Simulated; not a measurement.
**Cd2P3Cl (C2/c): the host for defect calculations**

Aim: the runs on the perfect crystal Cd2P3Cl (C2/c) that a defect calculation needs first.

Program: an electronic-structure code. Level of theory: plane-wave PAW DFT, PBEsol; relaxation of the host's cell and atoms; PAW set soft_1, in the first sound run; inputs show where later runs differ. Results are calculated unless marked as measured.

**1. Starting point**

It takes space group C2/c (No. 15, monoclinic). Conventional cell: a = 8.036 Å, b = 9.060 Å, c = 7.594 Å, α = 90.00°, β = 100.57°, γ = 90.00°. Nearest to Cd lie 3 P at 2.54 to 2.65 Å and 1 Cl at 2.72 Å. Nearest to P lie 2 P at 2.18 to 2.19 Å and 2 Cd at 2.57 to 2.65 Å. Nearest to P lie 2 P at 2.19 Å and 2 Cd at 2.54 Å. Nearest to Cl lie 2 Cd at 2.72 Å. Farther neighbours and most contacts between anions are not listed.

**2. Host cell relaxation**

Cell and atoms are relaxed together, until forces and stress fall under their thresholds.

Input file cell/input.yaml:

```yaml
crystal:
  lattice:
    - [4.0182262, -4.5300819, 0.0]
    - [4.0182262, 4.5300819, 0.0]
    - [-1.3925324, 0.0, 7.465622]
  atoms:
    - { symbol: Cd, position: [0.591458, 0.8951623, 0.28676281] }
    - { symbol: Cd, position: [0.1048377, 0.408542, 0.21323719] }
    - { symbol: Cd, position: [0.408542, 0.1048377, 0.71323719] }
    - { symbol: Cd, position: [0.8951623, 0.591458, 0.78676281] }
    - { symbol: P, position: [0.43066318, 0.33865377, 0.03481409] }
    - { symbol: P, position: [0.66134623, 0.56933682, 0.46518591] }
    - { symbol: P, position: [0.56933682, 0.66134623, 0.96518591] }
    - { symbol: P, position: [0.33865377, 0.43066318, 0.53481409] }
    - { symbol: P, position: [0.6952628, 0.3047372, 0.25] }
    - { symbol: P, position: [0.3047372, 0.6952628, 0.75] }
    - { symbol: Cl, position: [0.13606984, 0.86393016, 0.25] }
    - { symbol: Cl, position: [0.86393016, 0.13606984, 0.75] }
basis:
  ecutwfc: 420
  xc_grid: 2
hamiltonian:
  xc: pbesol
  pseudopotentials: { kind: paw, paw: { folder: soft_1 }, xc_functional: pbe }
kpoints:
  mp_grid: { grid: [5, 5, 4] }
scf:
  occupations: { method: fixed }
  max_iter: 100
relax:
  f_tol: 0.005
  max_steps: 60
  cell: {}
output:
  forces: true
  stress: true
checkpoint:
  write: "../cell.run"
  compress: false
  write_wavefunctions: false
  write_every: 100000
```

Run with:

```console
$ dft run input.yaml --threads 8 --pin off --max-ram 15073MiB --backend cpu --events-out ev --progress --plain --runs-dir out
```

Numbers of over 12 decimals in the logs are rounded to 6 here.

What it wrote:

```text
[... repeated set-up lines and file paths are left out, and long positions are rounded to six places ...]
Engine: dft, aarch64-unknown-linux-gnu
Pseudopotentials: kind: paw
Pseudopotential: Cd, paw, valence charge 20, recommended cutoff 420 eV (normal), soft_1/Cd.paw
Pseudopotential: P, paw, valence charge 5, recommended cutoff 420 eV (normal), soft_1/P.paw
Pseudopotential: Cl, paw, valence charge 7, recommended cutoff 420 eV (normal), soft_1/Cl.paw
Functional definition: PBEsol
  exchange = pbesol_x
  correlation = pbesol_c
Crystal: 12 atoms, lattice volume = 271.792 Å³
Basis set: ecut = 420 eV, 5321 PW (Γ), exchange–correlation on 90×90×108 points (8 copies of the dense FFT grid, shifted against one another)
Bands: 75, of which v1, the nominal top of the filled ones, is band 62 counted from 1 (61 counted from 0)
Symmetry: 4 space group operations
Space group: C2/c (ITA 15), of the structure as read, at distance tolerance 6.5e-5 Å
k-points: 33 of 100
Non-local potential: Cd, projectors of the file, l = 0: 3, l = 1: 2, l = 2: 2, l = 3: 1
Non-local potential: P, projectors of the file, l = 0: 2, l = 1: 2, l = 2: 1
Non-local potential: Cl, projectors of the file, l = 0: 2, l = 1: 2, l = 2: 1
PAW form: soft (Blöchl's): semilocal exchange-correlation on the pseudo side does not see the compensation charge
PAW frozen core: Cd, regenerated for the run's functional, and the local potential with it (the file was generated under x = pbe(κ = 0.804, μ = 0.219515), c = pbe(β = 0.066725))
PAW frozen core: P, regenerated for the run's functional, and the local potential with it (the file was generated under x = pbe(κ = 0.804, μ = 0.219515), c = pbe(β = 0.066725))
PAW frozen core: Cl, regenerated for the run's functional, and the local potential with it (the file was generated under x = pbe(κ = 0.804, μ = 0.219515), c = pbe(β = 0.066725))
PAW one-centre angular grid: Cd, 590 points (default); XC on 64 Gauss nodes
PAW one-centre angular grid: P, 110 points (default); XC on 64 Gauss nodes
PAW one-centre angular grid: Cl, 110 points (default); XC on 64 Gauss nodes
Initial density: superposition of atomic densities (chi_scale 0.1, normalization cell, long waves kept (reshape's long-wave potential 0.08 eV rms))
Initial wavefunctions: pseudopotential atomic-orbital guess
Functional: x = pbesol(κ = 0.804, μ = 0.123457), c = pbesol(β = 0.046)
SCF iter   1: F=—  HF=-39306.319959 eV  |F-HF|=—  |Δ(HF+E_count)|=         —  Δρ=5.27e-2  dr2=1.49e1  ethr=3.10e-3  ⟨swp⟩=6.2  Hψ=9661  notcnv=0  defer=343
preconditioner: auto → Resta (q_TF=auto, 2.394 Å⁻¹)  ε∞=5.4  [insulator: Δε(μ)=1.007 eV  Ē_g=10.347 eV  n_scr=62 (ndim 8)  ℏωp=21.6 eV  f_vac=0.024  ε∞_Penn≈5.4]
SCF iter   2: F=—  HF=-39303.034272 eV  |F-HF|=—  |Δ(HF+E_count)|=    3.29e0  Δρ=1.86e-2  dr2=1.32e0  ethr=3.10e-3  ⟨swp⟩=3.1  Hψ=4512  notcnv=0  defer=341
SCF iter   3: F=—  HF=-39302.719998 eV  |F-HF|=—  |Δ(HF+E_count)|=   3.14e-1  Δρ=8.32e-3  dr2=2.80e-1  ethr=1.07e-3  ⟨swp⟩=2.1  Hψ=2842  notcnv=0  defer=362
SCF iter   4: F=—  HF=-39302.644616 eV  |F-HF|=—  |Δ(HF+E_count)|=   7.54e-2  Δρ=1.95e-3  dr2=1.05e-2  ethr=2.26e-4  ⟨swp⟩=4.1  Hψ=4437  notcnv=0  defer=363
SCF iter   5: F=—  HF=-39302.645942 eV  |F-HF|=—  |Δ(HF+E_count)|=   1.33e-3  Δρ=9.62e-4  dr2=2.54e-3  ethr=8.46e-6  ⟨swp⟩=3.0  Hψ=4770  notcnv=0  defer=363
SCF iter   6: F=—  HF=-39302.645694 eV  |F-HF|=—  |Δ(HF+E_count)|=   2.48e-4  Δρ=2.04e-4  dr2=2.26e-4  ethr=2.05e-6  ⟨swp⟩=2.0  Hψ=4277  notcnv=0  defer=363
SCF iter   7: F=—  HF=-39302.645844 eV  |F-HF|=—  |Δ(HF+E_count)|=   1.50e-4  Δρ=6.69e-5  dr2=2.21e-5  ethr=1.83e-7  ⟨swp⟩=2.4  Hψ=4028  notcnv=0  defer=361
SCF iter   8: F=—  HF=-39302.645580 eV  |F-HF|=—  |Δ(HF+E_count)|=   2.64e-4  Δρ=2.15e-5  dr2=2.33e-6  ethr=1.78e-8  ⟨swp⟩=2.0  Hψ=3838  notcnv=0  defer=361
SCF iter   9: F=—  HF=-39302.645583 eV  |F-HF|=—  |Δ(HF+E_count)|=   2.91e-6  Δρ=6.32e-6  dr2=1.71e-7  ethr=1.88e-9  ⟨swp⟩=2.0  Hψ=3816  notcnv=0  defer=361
SCF iter  10: F=-39302.645583 eV  HF=-39302.645583 eV  |F-HF|=3.27e-10  |Δ(HF+E_count)|=   5.79e-8  Δρ=2.02e-6  dr2=1.56e-8  ethr=8.06e-11  ⟨swp⟩=5.7  Hψ=8801  notcnv=0
SCF 1 converged in 10 iterations: F = -39302.645583 eV  dr2 = 1.56e-8
  greatest PAW one-centre occupation: 1.000 electrons in one spin orbital (limit 2), on the Cd atom at site 3 (counted from 0), in its partial waves of l = 0
relax step   1: F+E_penalty+E_count = -39302.64558269 eV  Δ(F+E_penalty+E_count) = +0.000e0 eV  max|allowed force component| = 2.508e-1 eV/Å  Δτ_max = 0.0000 Å  P = -1.474 GPa  Ω = 271.792 Å³  (10 SCF iters, dr2 threshold 1.00e-7 eV, accepted)
[... the SCF cycles and remarks between the steps are left out from here to the last step ...]
relax step   2: F+E_penalty+E_count = -39302.69910261 eV  Δ(F+E_penalty+E_count) = -5.352e-2 eV  max|allowed force component| = 7.526e-2 eV/Å  Δτ_max = 0.0361 Å  P = +0.427 GPa  Ω = 260.581 Å³  energy of the carried Pulay correction = +1.025e-3 eV  (7 SCF iters, dr2 threshold 1.20e-6 eV, accepted)
relax step   3: F+E_penalty+E_count = -39302.70543067 eV  Δ(F+E_penalty+E_count) = -6.328e-3 eV  max|allowed force component| = 2.162e-2 eV/Å  Δτ_max = 0.0424 Å  P = +0.064 GPa  Ω = 262.898 Å³  energy of the carried Pulay correction = +8.098e-4 eV  (5 SCF iters, dr2 threshold 1.01e-6 eV, accepted)
relax step   4: F+E_penalty+E_count = -39302.70587251 eV  Δ(F+E_penalty+E_count) = -4.418e-4 eV  max|allowed force component| = 1.390e-2 eV/Å  Δτ_max = 0.0067 Å  P = +0.021 GPa  Ω = 262.969 Å³  energy of the carried Pulay correction = +8.033e-4 eV  (5 SCF iters, dr2 threshold 4.26e-8 eV, accepted)
relax step   5: F+E_penalty+E_count = -39302.70595521 eV  Δ(F+E_penalty+E_count) = -8.270e-5 eV  max|allowed force component| = 1.199e-2 eV/Å  Δτ_max = 0.0078 Å  P = -0.003 GPa  Ω = 263.158 Å³  energy of the carried Pulay correction = +7.857e-4 eV  (6 SCF iters, dr2 threshold 1.21e-8 eV, accepted)
relax step   6: F+E_penalty+E_count = -39302.70597949 eV  Δ(F+E_penalty+E_count) = -2.427e-5 eV  max|allowed force component| = 8.605e-3 eV/Å  Δτ_max = 0.0068 Å  P = +0.003 GPa  Ω = 262.925 Å³  energy of the carried Pulay correction = +8.073e-4 eV  (6 SCF iters, dr2 threshold 1.42e-8 eV, accepted)
relax step   7: F+E_penalty+E_count = -39302.70608558 eV  Δ(F+E_penalty+E_count) = -1.061e-4 eV  max|allowed force component| = 1.080e-3 eV/Å  Δτ_max = 0.0043 Å  P = +0.000 GPa  Ω = 263.041 Å³  energy of the carried Pulay correction = +7.966e-4 eV  (6 SCF iters, dr2 threshold 4.63e-9 eV, accepted)
Initial wavefunctions: pseudopotential atomic-orbital guess (no wavefunctions were taken with the density)
iter 1 solved again at ethr=4.62e-7 eV; its pass at ethr=3.10e-3 eV (dr2=5.73e-4 eV) is discarded
SCF iter   1: F=—  HF=-39302.705571 eV  |F-HF|=—  |Δ(HF+E_count)|=         —  Δρ=3.42e-5  dr2=5.59e-7  ethr=4.62e-7  ⟨swp⟩=4.6  Hψ=16406  notcnv=0  defer=363
eigensolver tolerance schedule: the retry pair's looser diagonalisation over-reported the residual by 1023.52 of it (diagonalisation noise at 0.18 of the residual, at the tolerance the schedule requests for it); [...]
SCF iter   2: F=—  HF=-39302.705316 eV  |F-HF|=—  |Δ(HF+E_count)|=   2.54e-4  Δρ=1.59e-5  dr2=1.69e-7  ethr=4.51e-10  ⟨swp⟩=3.8  Hψ=5487  notcnv=0  defer=363
SCF iter   3: F=—  HF=-39302.705317 eV  |F-HF|=—  |Δ(HF+E_count)|=   1.25e-7  Δρ=5.49e-6  dr2=1.72e-8  ethr=1.36e-10  ⟨swp⟩=2.5  Hψ=3352  notcnv=0  defer=363
SCF iter   4: F=—  HF=-39302.705317 eV  |F-HF|=—  |Δ(HF+E_count)|=   1.50e-8  Δρ=3.72e-7  dr2=4.13e-10  ethr=1.39e-11  ⟨swp⟩=2.1  Hψ=3771  notcnv=0  defer=363
SCF iter   5: F=-39302.705317 eV  HF=-39302.705317 eV  |F-HF|=1.46e-11  |Δ(HF+E_count)|=  2.40e-10  Δρ=8.47e-8  dr2=4.22e-11  ethr=1.00e-12  ⟨swp⟩=6.0  Hψ=9321  notcnv=0
SCF 8 converged in 5 iterations: F = -39302.705317 eV  dr2 = 4.22e-11
relax step   8: F+E_penalty+E_count = -39302.70531659 eV  Δ(F+E_penalty+E_count) = +7.690e-4 eV  max|allowed force component| = 1.092e-3 eV/Å  Δτ_max = 0.0000 Å  P = -0.001 GPa  Ω = 263.041 Å³  stress off target by 1.73e-3 GPa  SCF on the basis re-selected at this cell (its energy is not comparable with the rows above)  (5 SCF iters)
basis re-selected at this cell: Δ(F+E_penalty+E_count) = +7.690e-4 eV, ΔP = -0.001 GPa vs the last step (what re-selecting the basis moved, of the pressure what is left beyond the Pulay correction that the steps carried, after the strain that the cell walked [...]
SCF converged after 5 iterations
Free energy (F): -39302.705317 eV
Harris-Foulkes:  -39302.705317 eV  (|F-HF|=1.46e-11)
Internal energy: -39302.705317 eV  (E = F + TS)
E sigma→0 (E₀):  -39302.705317 eV
Fermi energy:    7.743264 eV
--- Per-component energies (eV) ---
  E_band       = -1987.156795
  E_kinetic    = 2479.257971
  E_local      = -16906.417843  (includes V_loc(G=0)·N_el)
  E_nonlocal   = 747.710982
  E_hartree    = 7673.665938
  E_xc         = -1268.370689
  E_vxc        = -1382.058841  (∫ρ·V_xc dr)
  E_paw        = -20657.445634  (= ΣΔE_a)
  E_vpaw       = -2272.982965  (= ΣTr[D̂ρ^β])
  E_aug_tail   = 0.001483  (compensation charges beyond the density's cutoff)
  E_ewald      = -11372.908809
  E_core_change = 1.801285  (= ΣΔE_core)
  E_smearing   = -0.000000  (= −TS)
  E_closure    = 0.000000  (closes the sum)
  Σ components = -39302.705317   (vs F -39302.705317, Δ=0.00e0)
--- Forces (eV/Å), atoms counted from 1 ---
  atom   1  Cd     0.00106373     0.00044331    -0.00020935
  atom   2  Cd    -0.00106373     0.00044331     0.00020935
  atom   3  Cd    -0.00106373    -0.00044331     0.00020935
  atom   4  Cd     0.00106373    -0.00044331    -0.00020935
  atom   5  P      0.00009445     0.00109227     0.00051609
  atom   6  P     -0.00009445     0.00109227    -0.00051609
  atom   7  P     -0.00009445    -0.00109227    -0.00051609
  atom   8  P      0.00009445    -0.00109227     0.00051609
  atom   9  P      0.00000000    -0.00015118     0.00000000
  atom  10  P      0.00000000     0.00015118     0.00000000
  atom  11  Cl     0.00000000    -0.00000876     0.00000000
  atom  12  Cl     0.00000000     0.00000876     0.00000000
  max |Σ_I F_I| component: 0.00e0 eV/Å
--- Stress (GPa, compression-positive) ---
       -0.001252       0.000000       0.000529
        0.000000      -0.000271       0.000000
        0.000529       0.000000      -0.001133
  P = ⅓ Tr σ = -0.0009 GPa (-0.009 kbar)
--- Relaxed structure (7 steps of the walk, 7 accepted, 1 SCFs on fresh bases) ---
  F+E_penalty+E_count = -39302.70531659 eV   max|allowed force component| = 1.092e-3 eV/Å   (the final SCF, on the basis selected at the relaxed cell)
  cell:  # Å, volume = 263.0407 Å³
    - [3.976662, -4.485543, -0.010186]
    - [3.976662, 4.485543, -0.010186]
    - [-1.397052, -1.9714938151699856e-17, 7.376834]
  atoms:
    - { symbol: Cd, position: [0.588617, 0.895794, 0.289837] }
    - { symbol: Cd, position: [0.104206, 0.411383, 0.210163] }
    - { symbol: Cd, position: [0.411383, 0.104206, 0.710163] }
    - { symbol: Cd, position: [0.895794, 0.588617, 0.789837] }
    - { symbol: P, position: [0.427785, 0.335931, 0.032157] }
    - { symbol: P, position: [0.664069, 0.572215, 0.467843] }
    - { symbol: P, position: [0.572215, 0.664069, 0.967843] }
    - { symbol: P, position: [0.335931, 0.427785, 0.532157] }
    - { symbol: P, position: [0.697608, 0.302392, 0.25] }
    - { symbol: P, position: [0.302392, 0.697608, 0.750000] }
    - { symbol: Cl, position: [0.136035, 0.863965, 0.250000] }
    - { symbol: Cl, position: [0.863965, 0.136035, 0.750000] }
```

Elapsed: 33 s, on 8 threads of Arm Neoverse V2, shared host; peak memory 1.3 GiB.

The steps of the relaxation:

```tsv
step	energy less that of the first step (eV)	largest force component (eV/Å)	pressure (GPa)	volume (Å³)
1	0.0000	0.2508	-1.47	271.79
2	-0.0535	0.0753	0.43	260.58
3	-0.0598	0.0216	0.06	262.90
4	-0.0603	0.0139	0.02	262.97
5	-0.0604	0.0120	0.00	263.16
6	-0.0604	0.0086	0.00	262.93
7	-0.0605	0.0011	0.00	263.04
8*	-0.0597	0.0011	0.00	263.04
```

Relaxation steps marked * repeat the geometry before them on a plane-wave basis chosen anew for their cell, so energy and pressure can jump there.

Forces are held to the 4 operations that the run works with; a distortion that breaks them can't arise in this run.

```tsv
cell as run	before	after	change
a (Å)	6.055	5.995	-1.0 %
b (Å)	6.055	5.995	-1.0 %
c (Å)	7.594	7.508	-1.1 %
α (°)	96.99	97.19	+0.2 %
β (°)	96.99	97.19	+0.2 %
γ (°)	96.85	96.88	+0.0 %
volume (Å³/atom)	22.65	21.92	-3.2 %
```

The atoms that moved most (Å, as changes of fractional coordinates times the final cell):

```tsv
atom	dx	dy	dz	length
Cd4	-0.013	-0.016	0.023	0.030
Cd3	0.013	-0.016	-0.023	0.030
Cd2	0.013	0.016	-0.023	0.030
Cd1	-0.013	0.016	0.023	0.030
P7	0.019	-0.001	0.020	0.027
P5	-0.019	0.001	-0.020	0.027
P8	-0.019	-0.001	-0.020	0.027
P6	0.019	0.001	0.020	0.027
```

This step gave:

```yaml
pressure: -8.85e-4 GPa
```

The relaxation ends with a largest force component of 0.0011 eV/Å and a pressure of 0.00 GPa.

(Continued in part 2 of 3.)

[Logs are printed without paths, hosts, clocks, repeated set-up lines and the standing remarks that a program may print on its own settings, such as how far it seeks lower states.]

[Hosts, paths, dates, database ids (printed as entryN), source tags and the programs' standing remarks are cut or masked in the printed files.]

[Runs of the host that timed out are not shown.]

[For some hosts the program warned that the k-mesh of the response run may be too coarse for force constants and the static dielectric constant; such warnings are not always shown.]

[The program warned that the k-mesh of a response run behind this text may be too coarse: force constants, and the static dielectric constant and all else formed from them, are not shown converged.]
